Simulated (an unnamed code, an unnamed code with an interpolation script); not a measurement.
An input for the unnamed code (GeSe (Pnma)):

```yaml
crystal:
  lattice:
    - [10.79, 0.0, 0.0]
    - [0.0, 3.82, 0.0]
    - [0.0, 0.0, 4.38]
  atoms:
    - { symbol: Ge, position: [0.121, 0.75, 0.894] }
    - { symbol: Ge, position: [0.621, 0.75, 0.606] }
    - { symbol: Ge, position: [0.379, 0.25, 0.394] }
    - { symbol: Ge, position: [0.879, 0.25, 0.106] }
    - { symbol: Se, position: [0.852, 0.75, 0.497] }
    - { symbol: Se, position: [0.352, 0.75, 0.003] }
    - { symbol: Se, position: [0.648, 0.25, 0.997] }
    - { symbol: Se, position: [0.148, 0.25, 0.503] }
kpoints:
  mp_grid: { grid: [2, 6, 4] }
hamiltonian:
  xc: lda
scf:
  occupations: { method: fixed }
gw:
  n_empty_bands: 621
  ecut_chi: 132
  qp_bands: [v16, c8]
  screening: { model: contour_deformation }
```

The database entry behind the starting cell differs from later determinations by our own check (about 0.3 % short), so it need not match the best structure at ambient conditions.

```sh
dft run input.yaml --threads 16 --pin off --max-ram 64512MiB --backend cuda --events-out ev --progress --plain --runs-dir out --devices 1 --max-vram 157GiB
```

**Question.** How long will it take on 1 × NVIDIA GB200 with 16 threads of Arm Neoverse V2, shared host, and how much memory?

It took 47 s; on shared hardware allow 24 s to 94 s. Peak host memory was 3.2 GiB. The sizes that set the cost: 3547 plane waves a state, 24 irreducible k points, 681 bands summed, 623 plane waves in the screening and 7 SCF cycles.

The screening grows as filled bands × empty bands × pairs of k points, times the square of the screening basis for the matrix.

[Paths, hosts, dates, memory and timing lines, banners, echoed tables and standing remarks are left out of the program output.]

[Logs are printed without paths, hosts, clocks, repeated set-up lines and the standing remarks that a program may print on its own settings, such as how far it seeks lower states.]

[Runs of the session that timed out or met a known fault of the program may be left out.]

[Hosts, paths, dates, database ids (printed as entryN), source tags and the programs' standing remarks are cut or masked in the printed files.]
